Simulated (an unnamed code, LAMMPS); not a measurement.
# Ionic liquid ethylammonium Br- at 410 K (144 atoms): cheaper and dearer calculations compared

One fixed geometry of ionic liquid ethylammonium Br- at 410 K (144 atoms) is solved on a ladder of settings. A setting counts as converged where the r.m.s. difference of forces stays under 1 % of the r.m.s. force.

Method: Kohn-Sham DFT, PBE+D3(BJ), PAW (set soft_2), plane waves, in the unnamed code.

## Step 1: Set-up

The cell holds 144 atoms: 24 C, 12 N, 96 H and 12 Br. Cell: a = 11.655 Å, b = 11.655 Å, c = 11.655 Å, α = 90.0°, β = 90.0°, γ = 90.0°. 12 ethylammonium, 12 Br- placed at random, at 1.59 g/cm³; overlaps pushed apart, then 10 ps at 700 K with Joung-Cheatham ions (J. Phys. Chem. B 112, 9020 (2008)); MMFF94 bonds, angles, torsions, charges and radii (Halgren, J. Comput. Chem. 17, 490 (1996)) in harmonic and 12-6 forms; charges of ions scaled by 0.8. Snapshot after 30 ps at 410 K and fixed volume.

Before any run, some limits are plain. The network of contacts between molecules at the start is that of the classical potential that made the cell, and needn't be the one that DFT or experiment would give. The density was typed from a rule of thumb and may lie off the real one at this temperature. Only the Γ point is sampled in the main run, in a cell whose shortest periodic width is 12 Å.

## Step 2: Making the structure

A classical potential supplies the starting structure, since it reaches far longer times than DFT.

This step: classical MD, Joung-Cheatham ions (J. Phys. Chem. B 112, 9020 (2008)); MMFF94 bonds, angles, torsions, charges and radii (Halgren, J. Comput. Chem. 17, 490 (1996)) in harmonic and 12-6 forms; charges of ions scaled by 0.8 (LAMMPS 22 Jul 2025 - Update 4).

The input, in.lmp:

```
# ionic liquid ethylammonium Br-
units real
atom_style full
boundary p p p
bond_style harmonic
angle_style harmonic
dihedral_style opls
improper_style harmonic
special_bonds lj 0 0 0.5 coul 0 0 0.75
read_data data.lmp
neigh_modify delay 0 every 1 check yes one 4000
comm_modify cutoff 12.0
timestep 0.5
thermo_style custom step time temp pe press density
thermo_modify norm yes
# push overlapping molecules apart
pair_style soft 2.6
pair_coeff * * 0.0
variable a equal ramp(1,60)
fix ad all adapt 1 pair soft a * * v_a
velocity all create 700 387576 mom yes dist gaussian
fix lim all nve/limit 0.03
fix lan all langevin 700 700 50 387577 zero yes
thermo 1000
run 3000 post no
unfix ad
pair_style lj/cut/coul/long 9.0
pair_modify mix arithmetic tail yes
pair_coeff 1 1 0.0678 3.3680   # C
pair_coeff 2 2 0.0721 3.3270   # N
pair_coeff 3 3 0.0216 2.5400   # H
pair_coeff 4 4 0.0100 1.2000   # H
pair_coeff 5 5 0.0270 4.9017   # Br
kspace_style pppm 1.0e-4
# [... 17 lines left out ...]
compute msd all msd com yes
thermo 7500
fix md all nvt temp 410 410 100
run 30000 post no
print "== T410: mean square displacement over the hold $(c_msd[4]:%.2f) A^2"
unfix md
uncompute msd
write_dump all custom T410.dump id type xs ys zs modify sort id
```

The run is started by

```
lmp -in in.lmp -log none -nocite
```

Numbers of over 12 decimals in the logs are rounded to 6 here.

The program printed:

```text
LAMMPS (22 Jul 2025 - Update 4)
Reading data file ...
  orthogonal box = (0 0 0) to (11.65456 11.65456 11.65456)
  144 atoms
  orthogonal box = (0 0 0) to (11.65456 11.65456 11.65456)
  120 bonds
  216 angles
  216 dihedrals
   Step          Time           Temp          PotEng         Press         Density
         0   0              700           -0.12303494     8272.1341      1.5859988
      1000   500            569.39943      1.4374846      21576.986      1.5859988
      2000   1000           578.31557      1.6510724      33234.103      1.5859988
      3000   1500           496.80137      1.3840548      17409.106      1.5859988
PPPM initialization ...
  G vector (1/distance) = 0.28260976
  grid = 6 6 6
  estimated relative force accuracy = 6.0847917e-05
   Step          Time           Temp          PotEng         Press         Density
      3000   1500           496.80137      6.8974256      267457.92      1.5859988
      3100   1550           496.80137     -7.4546341      17734.393      1.5859988
      3200   1600           496.80137     -7.7049373      16205.177      1.5859988
      3294   1647           496.80137     -7.746982       15975.92       1.5859988
Minimization stats:
  Stopping criterion = energy tolerance
  Energy initial, next-to-last, final =
      6.89742562116515  -7.74691192149032  -7.74698196788233
  Force two-norm initial, final = 4585.827 5.3978002
  Iterations, force evaluations = 294 572
   Step          Time           Temp          PotEng         Press         Density
         0   0              700           -7.746982       18477.05       1.5859988
      1000   500            591.3566      -6.032364       18935.096      1.5859988
      2000   1000           539.11375     -6.3063012      18746.001      1.5859988
   Step          Time           Temp          PotEng         Press         Density
      2000   1000           539.11375     -6.3063012      18746.001      1.5859988
[... 5 lines left out ...]
   Step          Time           Temp          PotEng         Press         Density
[... 4 lines left out ...]
   Step          Time           Temp          PotEng         Press         Density
[... 2 lines left out ...]
     30000   29000          428.16124     -6.6480627      15607.167      1.5859988
     37500   36500          404.79209     -6.5567611      22758.991      1.5859988
     45000   44000          402.86306     -6.6800348      18145.501      1.5859988
     47000   46000          416.52134     -6.6128581      16454.68       1.5859988
== T410: mean square displacement over the hold 4.71 A^2
```

The input also reads data.lmp (atoms, bonds and types; not printed here).

## Step 3: Plane-wave single point

This run is the reference for what follows, at a cutoff of 420 eV.

The input, input.yaml:

```yaml
crystal:
  lattice:
    - [11.65456, 0.0, 0.0]
    - [0.0, 11.65456, 0.0]
    - [0.0, 0.0, 11.65456]
  atoms:
    - { symbol: C, position: [0.08929, 0.00548, 0.25596] }
    - { symbol: C, position: [0.00997, 0.10311, 0.28554] }
    - { symbol: "N", position: [0.07979, 0.21281, 0.27252] }
    - { symbol: H, position: [0.04193, 0.92887, 0.22928] }
    - { symbol: H, position: [0.13962, 0.99151, 0.33231] }
    - { symbol: H, position: [0.14317, 0.02831, 0.18357] }
    - { symbol: H, position: [0.98014, 0.09788, 0.37674] }
    - { symbol: H, position: [0.93542, 0.11047, 0.22543] }
    - { symbol: H, position: [0.02481, 0.27914, 0.30112] }
    - { symbol: H, position: [0.16296, 0.20668, 0.30409] }
    - { symbol: H, position: [0.10364, 0.22218, 0.18606] }
    - { symbol: C, position: [0.61305, 0.44625, 0.79726] }
    - { symbol: C, position: [0.58657, 0.57174, 0.80731] }
    - { symbol: "N", position: [0.46159, 0.58328, 0.82985] }
    - { symbol: H, position: [0.63057, 0.41368, 0.87953] }
    - { symbol: H, position: [0.68487, 0.44709, 0.72908] }
    - { symbol: H, position: [0.54399, 0.40086, 0.75725] }
    - { symbol: H, position: [0.60599, 0.61598, 0.73095] }
    - { symbol: H, position: [0.62655, 0.60842, 0.8841] }
    - { symbol: H, position: [0.44618, 0.66544, 0.84155] }
    - { symbol: H, position: [0.40779, 0.54774, 0.77199] }
    - { symbol: H, position: [0.45223, 0.54589, 0.9065] }
    - { symbol: C, position: [0.84668, 0.35697, 0.15932] }
    - { symbol: C, position: [0.84728, 0.43042, 0.05843] }
    - { symbol: "N", position: [0.95434, 0.4332, 0.00113] }
    - { symbol: H, position: [0.77307, 0.37881, 0.21633] }
    - { symbol: H, position: [0.93336, 0.35709, 0.20435] }
    - { symbol: H, position: [0.8301, 0.26116, 0.14362] }
    - { symbol: H, position: [0.83628, 0.51544, 0.08911] }
    - { symbol: H, position: [0.78166, 0.41331, 0.00059] }
    - { symbol: H, position: [0.97275, 0.35787, 0.95979] }
    - { symbol: H, position: [0.95984, 0.49804, 0.93764] }
    [... 106 atom lines left out ...]
    - { symbol: Br, position: [0.703, 0.98241, 0.29727] }
    - { symbol: Br, position: [0.35608, 0.72073, 0.61054] }
    - { symbol: Br, position: [0.86629, 0.29376, 0.47543] }
    - { symbol: Br, position: [0.51578, 0.84883, 0.95806] }
    - { symbol: Br, position: [0.23224, 0.44636, 0.8636] }
    - { symbol: Br, position: [0.79978, 0.18483, 0.80656] }
kpoints:
  mp_grid: { grid: [1, 1, 1] }
hamiltonian:
  xc: pbe
  dispersion: d3bj
scf:
  occupations: { method: fixed }
output:
  forces: true
  stress: true
  populations: true
  dos:
    method: { smearing: { sigma: 0.1 } }
    de: 0.1
    projected: { site_lists: { Br: [Br], C: [C], H: [H], "N": ["N"] } }
  eigenvalues: true
  write_density: true
  write_potential: true
  volumetric_format: npy
  elf: true
```

The run is started by

```
dft run input.yaml --threads 4 --pin off --max-ram 15872MiB --backend cpu --events-out ev --progress --plain --runs-dir out
```

The program printed:

```text
Engine: dft, aarch64-unknown-linux-gnu
Pseudopotentials: kind: paw
Pseudopotential: C, paw, valence charge 4, recommended cutoff 420 eV (normal), C.paw
Pseudopotential: N, paw, valence charge 5, recommended cutoff 420 eV (normal), N.paw
Pseudopotential: H, paw, valence charge 1, recommended cutoff 420 eV (normal), H.paw
Pseudopotential: Br, paw, valence charge 7, recommended cutoff 420 eV (normal), Br.paw
[... 5 lines on functional and potentials left out ...]
Crystal: 144 atoms, lattice volume = 1583.025 Å³
Basis set: ecut = 420 eV, 31103 PW (Γ), exchange–correlation on 160×160×160 points (8 copies of the dense FFT grid, shifted against one another)
Bands: 312, of which v1, the nominal top of the filled ones, is band 168 counted from 1 (167 counted from 0)
Symmetry: 1 space group operations
Space group: P1 (ITA 1), of the structure as read, at distance tolerance 1.2e-4 Å
k-points: 1
[... 9 lines on functional and potentials left out ...]
Initial density: superposition of atomic densities (neutral atoms: chi_scale 0, normalization atom), corrected by the library's trained network
Initial wavefunctions: pseudopotential atomic-orbital guess
Functional: x = pbe(κ = 0.804, μ = 0.219515), c = pbe(β = 0.066725)
SCF iter   1: F=—  HF=-45597.067308 eV  |F-HF|=—  |Δ(HF+E_count)|=         —  Δρ=3.52e-3  dr2=4.12e-1  ethr=1.77e-3  ⟨swp⟩=5.0  Hψ=1141  notcnv=0  defer=140
preconditioner: auto → Resta (q_TF=auto, 2.107 Å⁻¹)  ε∞=2.3  [insulator: Δε(μ)=3.829 eV  Ē_g=14.552 eV  n_scr=250 (ndim 8)  ℏωp=16.5 eV  f_vac=0.118  ε∞_Penn≈2.3]
SCF iter   2: F=—  HF=-45596.950818 eV  |F-HF|=—  |Δ(HF+E_count)|=   1.16e-1  Δρ=1.70e-3  dr2=7.17e-2  ethr=1.23e-4  ⟨swp⟩=2.0  Hψ=469  notcnv=0  defer=142
SCF iter   3: F=—  HF=-45596.933189 eV  |F-HF|=—  |Δ(HF+E_count)|=   1.76e-2  Δρ=5.97e-4  dr2=1.02e-2  ethr=2.13e-5  ⟨swp⟩=3.0  Hψ=302  notcnv=0  defer=142
SCF iter   4: F=—  HF=-45596.932258 eV  |F-HF|=—  |Δ(HF+E_count)|=   9.31e-4  Δρ=2.32e-4  dr2=1.03e-3  ethr=3.04e-6  ⟨swp⟩=2.0  Hψ=345  notcnv=0  defer=142
SCF iter   5: F=—  HF=-45596.932390 eV  |F-HF|=—  |Δ(HF+E_count)|=   1.32e-4  Δρ=7.05e-5  dr2=8.82e-5  ethr=3.08e-7  ⟨swp⟩=2.0  Hψ=345  notcnv=0  defer=142
SCF iter   6: F=—  HF=-45596.932547 eV  |F-HF|=—  |Δ(HF+E_count)|=   1.57e-4  Δρ=2.29e-5  dr2=7.76e-6  ethr=2.62e-8  ⟨swp⟩=2.0  Hψ=470  notcnv=0  defer=141
SCF iter   7: F=—  HF=-45596.932552 eV  |F-HF|=—  |Δ(HF+E_count)|=   4.60e-6  Δρ=8.34e-6  dr2=1.02e-6  ethr=2.31e-9  ⟨swp⟩=3.0  Hψ=340  notcnv=0  defer=141
SCF iter   8: F=—  HF=-45596.932552 eV  |F-HF|=—  |Δ(HF+E_count)|=   6.01e-7  Δρ=2.65e-6  dr2=1.13e-7  ethr=3.03e-10  ⟨swp⟩=3.0  Hψ=340  notcnv=0  defer=141
SCF iter   9: F=-45596.932552 eV  HF=-45596.932552 eV  |F-HF|=9.82e-9  |Δ(HF+E_count)|=   6.44e-8  Δρ=7.30e-7  dr2=8.79e-9  ethr=2.98e-11  ⟨swp⟩=25.0  Hψ=3317  notcnv=0
SCF 1 converged in 9 iterations: F = -45596.932552 eV  dr2 = 8.79e-9
  greatest PAW one-centre occupation: 0.914 electrons in one spin orbital (limit 2), on the Br atom at site 133 (counted from 0), in its partial waves of l = 0
SCF converged after 9 iterations
Free energy (F): -45596.932552 eV
Harris-Foulkes:  -45596.932552 eV  (|F-HF|=9.82e-9)
Internal energy: -45596.932552 eV  (E = F + TS)
E sigma→0 (E₀):  -45596.932552 eV
Fermi energy:    0.119035 eV
--- Per-component energies (eV) ---
  E_band       = -2446.566852
  E_kinetic    = 6747.122085
  E_local      = -17674.923451  (includes V_loc(G=0)·N_el)
  E_nonlocal   = 2212.025052
  E_hartree    = 5793.672586
  E_xc         = -5913.650165
  E_vxc        = -4701.416779  (∫ρ·V_xc dr)
  E_paw        = -30940.281653  (= ΣΔE_a)
  E_vpaw       = -616.593432  (= ΣTr[D̂ρ^β])
  E_aug_tail   = -0.126917  (compensation charges beyond the density's cutoff)
  E_ewald      = -5812.491941
  E_disp       = -8.278148  (pairwise vdW)
  E_smearing   = -0.000000  (= −TS)
  E_closure    = -0.000000  (closes the sum)
  Σ components = -45596.932552   (vs F -45596.932552, Δ=0.00e0)
--- Forces (eV/Å), atoms counted from 1 ---
  atom   1  C     -0.66973066     0.07206054    -0.02743018
  atom   2  C     -0.05387441     0.30286321    -0.22719789
  atom   3  N     -0.92662160    -0.27654291    -0.45826352
  atom   4  H     -0.01861370    -0.08537470     0.25476088
  atom   5  H      0.48393662    -0.42277517     0.23505734
  atom   6  H      0.28143672     0.05983887    -0.25657508
  atom   7  H      0.05109502     0.25825353    -0.84118265
  atom   8  H      0.52731659     0.05907818     0.63608587
  atom   9  H      1.29124134    -0.24176153     0.08518574
  atom  10  H     -0.07185748     0.27433264     1.36313032
  atom  11  H     -1.02882986     0.09457221    -0.37385979
  atom  12  C      1.55208463     1.27874327    -2.74299284
  atom  13  C     -0.69766876    -0.70623545     0.98234370
  atom  14  N      1.65468963    -0.56175344     0.16955301
[...]
atom 143  Br    -0.08501296    -0.05767061     0.08861618
  atom 144  Br    -0.13603107     0.00366493     0.03943442
  max |Σ_I F_I| component: 2.22e-5 eV/Å
--- Stress (GPa, compression-positive) ---
        2.318978      -0.632170      -0.182919
       -0.632170       2.449326      -0.592952
       -0.182918      -0.592952       1.507418
  P = ⅓ Tr σ = 2.0919 GPa (20.919 kbar)
--- Band table (eV) ---
  k-point 0: bands = ["-20.4761", "-20.4086", "-20.0710", "-20.0604", [... 296 levels ...], "10.7325", "10.7648", "10.7766", "10.8504", "10.8844", "10.9370", "10.9947", "11.0510", "11.1135", "11.2049", "11.2324", "11.2716"]
--- Löwdin populations: 144 sites ---
  site symbol       q [e]
     0      C      4.4640
     1      C      4.1326
     2      N      5.3390
[...]
143     Br      7.6883
  spilling = 0.012169 (of n_electrons = 336.000000)
```

Run time: 19 s. Hardware: 4 threads of Arm Neoverse V1, shared host; peak memory 1.7 GiB; 74 s of CPU time.

In the SCF lines HF is the Harris–Foulkes energy and dr2 the Hartree energy of the density residual, in eV; the loop may stop once dr2 is under the threshold and the program's other checks hold. Hψ counts applications of the Hamiltonian.

Read from the output:

```yaml
free_energy: -45596.9326 eV
free_energy_per_atom: -316.6454 eV/atom
scf_cycles: 9
pressure: 2.092 GPa
r_m_s_force_component: 1.084 eV/Å
longest_force: 5.678 eV/Å
fermi_energy: 0.119 eV
spacing_of_highest_filled_and_lowest_empty_level: 3.614 eV
spilling_of_the_projection: 0.01217
```

The r.m.s. force component of 1.1 eV/Å and the pressure of 2.1 GPa set the scale for the differences below.

## Step 4: Support functions low

With localised support functions most steps grow linearly with size, though the diagonalisation grows faster unless the density matrix is cut; this run measures error and cost at this size.

This step: Kohn-Sham DFT, PBE+D3(BJ), PAW (set soft_2), localised support functions (low) (unnamed code).

input.yaml, the sections that differ from step 3:

```yaml
scf:
  occupations: { method: fixed }
  eigensolver: { kind: { support_functions: { accuracy: low } } }
  max_iter: 150
output:
  forces: true
  stress: true
  populations: true
  dos:
    method: { smearing: { sigma: 0.08 } }
    de: 0.1
    projected: { site_lists: { Br: [Br], C: [C], H: [H], "N": ["N"] } }
  eigenvalues: true
# crystal, kpoints, hamiltonian: as in step 3
```

The program printed:

```text
Warning: scf.eigensolver.kind.support_functions: disabling space-group detection — the functions' gradient is summed over unrotated k-points, so no spatial operation reduces the k-mesh or symmetrises the density; time reversal is kept, so that k and −k are solved as one point where they differ and the mesh holds both, and exact exchange and, on two spinor components, a DFT+U term hold to it where the run has them: [...]
settings of this run that can trade accuracy for cost: scf.eigensolver.kind.support_functions; scf.eigensolver.kind.support_functions.accuracy: low [...]
[...]
Crystal: 144 atoms, lattice volume = 1583.025 Å³
Basis set: ecut = 420 eV, 31103 PW (Γ), exchange–correlation on 160×160×160 points (8 copies of the dense FFT grid, shifted against one another)
Bands: 202, of which v1, the nominal top of the filled ones, is band 168 counted from 1 (167 counted from 0)
Symmetry: 1 space group operations
k-points: 1
[...]
SCF iter   1: F=—  HF=-45605.861645 eV  |F-HF|=—  |Δ(HF+E_count)|=         —  Δρ=9.17e-2  dr2=1.59e2  ethr=1.00e-1
[...]
SCF iter  10: F=—  HF=-45597.366036 eV  |F-HF|=—  |Δ(HF+E_count)|=   6.14e-3  Δρ=4.48e-5  dr2=3.93e-5  ethr=3.14e-8  κ⁻¹=1.8e-6(r=7)
SCF iter  11: F=-45597.370270 eV  HF=-45597.370268 eV  |F-HF|=1.51e-6  |Δ(HF+E_count)|=   4.23e-3  Δρ=9.10e-6  dr2=2.12e-6  ethr=1.17e-8
SCF 1 converged in 11 iterations: F = -45597.411545 eV  dr2 = 2.12e-6
[...]
output.dos: on the support functions the solved levels are converged up to 5.730 eV from the Fermi level, so that the curves end at 5.206 eV, below the run's highest bands: a larger scf.n_extra_bands or scf.max_iter (beside forces or a stress its default or more) can extend them
SCF converged after 11 iterations
Stability not checked: this state was not tested for a lower state beside it, because the mixer in use, unlike msr1, does not test its closes by its own steps (another_mixer; see scf.mixing.algorithm and scf.lower_state_search)
Free energy (F): -45597.411545 eV
[...]
Internal energy: -45597.411545 eV  (E = F + TS)
E sigma→0 (E₀):  -45597.411545 eV
Fermi energy:    0.118905 eV
[...]
Σ components = -45597.411545   (vs F -45597.411545, Δ=0.00e0)
--- Forces (eV/Å), atoms counted from 1 ---
  atom   1  C     -0.66317227     0.06290013    -0.02931237
  atom   2  C     -0.06724339     0.30309595    -0.22256862
  atom   3  N     -0.91714002    -0.26550091    -0.46141765
  atom   4  H     -0.01298512    -0.07704864     0.25718300
[...]
atom 144  Br    -0.13616291     0.00253638     0.03979389
  max |Σ_I F_I| component: 4.88e-3 eV/Å
--- Stress (GPa, compression-positive) ---
        2.291430      -0.631516      -0.188050
       -0.631506       2.423931      -0.591370
       -0.188050      -0.591372       1.469442
  P = ⅓ Tr σ = 2.0616 GPa (20.616 kbar)
--- Band table (eV) ---
[...]
--- Löwdin populations: 144 sites ---
  site symbol       q [e]
     0      C      4.4639
     1      C      4.1326
     2      N      5.3387
[...]
143     Br      7.6884
  spilling = 0.012173 (of n_electrons = 336.000000)
[...]
```

The job ended after 78 s (4 threads; peak memory 2.1 GiB; 5 min of CPU time).

The program notes that the band table was not solved further than the SCF left it and it switched symmetry off.

Keys that differ from the reference: support_functions.accuracy = "low" and scf.max_iter = 150.

Forces differ from the reference by 7.0 meV/Å r.m.s., 0.64 % of their size, within a tolerance of 1 %; the energy by -3.3 meV/atom and the pressure by -0.030 GPa. It took 78 s and 11 cycles; the reference's time can't be set against it, since the two runs asked for unlike analyses.

(Continued in part 2 of 4.)

[Logs are printed without paths, hosts, clocks, repeated set-up lines and the standing remarks that a program may print on its own settings, such as how far it seeks lower states.]

[Hosts, paths, dates, database ids (printed as entryN), source tags and the programs' standing remarks are cut or masked in the printed files.]

[The MMFF94 radii named for the starting cell were scaled by 0.96; in molecules described by MMFF94, hydrogen bound to N, O or S took a small fixed 12-6 site in their place.]
